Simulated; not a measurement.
# Calculated records

```json
{"subject": "The energy per atom of MnAl12 (Im-3)", "lattice_ang": [[-3.7068, 3.7068, 3.7068], [3.7068, -3.7068, 3.7068], [3.7068, 3.7068, -3.7068]], "atoms": [["Mn", 0.0, 0.0, 0.0], ["Al", 0.3043, 0.1187, 0.8144], ["Al", 0.6957, 0.8813, 0.1856], ["Al", 0.6957, 0.5101, 0.8144], ["Al", 0.3043, 0.4899, 0.1856], ["Al", 0.1187, 0.8144, 0.3043], ["Al", 0.8813, 0.1856, 0.6957], ["Al", 0.5101, 0.8144, 0.6957], ["Al", 0.4899, 0.1856, 0.3043], ["Al", 0.8144, 0.3043, 0.1187], ["Al", 0.1856, 0.6957, 0.8813], ["Al", 0.8144, 0.6957, 0.5101], ["Al", 0.1856, 0.3043, 0.4899]], "method": "plane-wave PAW DFT, r2SCAN; relaxation of a reference phase for chemical potentials; PAW set soft_1", "program": "unnamed code", "settings": "cutoff 500 eV, 8×8×8 k-mesh, smearing width 0.05 eV, PAW set soft 1", "cost": "1 run, 33 s in all on 4 threads of Arm Neoverse V1, shared host (the runs of this entry)", "notes": "This run has no spin polarisation, although Mn can carry a moment.", "results": {"formation_energy_from_mn_gamma_mn_layered_antiferromagnet_and_al_fcc": "-0.058 eV/atom", "volume_per_atom_start_and_end": "15.61 and 15.67 Å³", "cell_vectors_at_the_end_lengths": "6.420, 6.420, 6.420 Å"}}
```

[Logs are printed without paths, hosts, clocks, repeated set-up lines and the standing remarks that a program may print on its own settings, such as how far it seeks lower states.]

[Hosts, paths, dates, database ids (printed as entryN), source tags and the programs' standing remarks are cut or masked in the printed files.]
